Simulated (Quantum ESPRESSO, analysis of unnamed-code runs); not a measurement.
Entries from a set of simulations; values are calculated unless marked as measured.

## LiBr (Fm-3m):H_i (+1), modes by finite differences (Quantum ESPRESSO)

The cell holds 55 atoms: 27 Li, 27 Br and 1 H. Cell: a = 11.687 Å, b = 11.687 Å, c = 11.687 Å, α = 60.0°, β = 60.0°, γ = 60.0°. It derives from LiBr. Nearest the centre at fractional (0.598, 0.402, 0.402): H55 at 1.34 Å, Li45 at 1.49 Å, Br28 at 1.49 Å, Br44 at 2.68 Å, Br40 at 2.99 Å, Br26 at 2.99 Å, Br22 at 3.05 Å, Li33 at 3.30 Å. The cell carries charge +1.

```yaml
method: Quantum ESPRESSO plane-wave DFT, PBE, GBRV 1.5 PBE potentials; relaxation of all atoms of a defect supercell at fixed charge in a uniform background (and 2 further levels or steps)
program: Quantum ESPRESSO 7.5 and analysis of the unnamed code runs 0.2.0
settings_of_one_run: cutoff 612.256 eV, 143 bands, valence H: 1.0, Li: 3.0, Br: 7.0 e, potential kinds H: us, Li: us, Br: us
cost: 19 runs, 61 min in all on 4 MPI ranks of Arm Neoverse V1, shared host (the runs of this entry)
notes: The cell carries charge +1 in a uniform background. Limits: harmonic modes at zero temperature, one cell at the zone centre, and PBE’s own bond lengths, which move frequencies by a few per cent; hydrogen in a bridge or a short hydrogen bond is strongly anharmonic, and modes on the outer displaced atoms depend on the cut.
atoms_displaced: 3
highest_modes: 1010, 764, 644, 205 cm⁻¹
highest_mode_lies_on: H55, share 0.99
```

The highest mode lies at 1010 cm⁻¹, with a share of 0.99 on H55. In the relaxed cell the nearest neighbours of H55 are Br28 at 1.70 Å, Br44 at 1.71 Å and Li51 at 2.37 Å.

[Logs are printed without paths, hosts, clocks, repeated set-up lines and the standing remarks that a program may print on its own settings, such as how far it seeks lower states.]

[Hosts, paths, dates, database ids (printed as entryN), source tags and the programs' standing remarks are cut or masked in the printed files.]
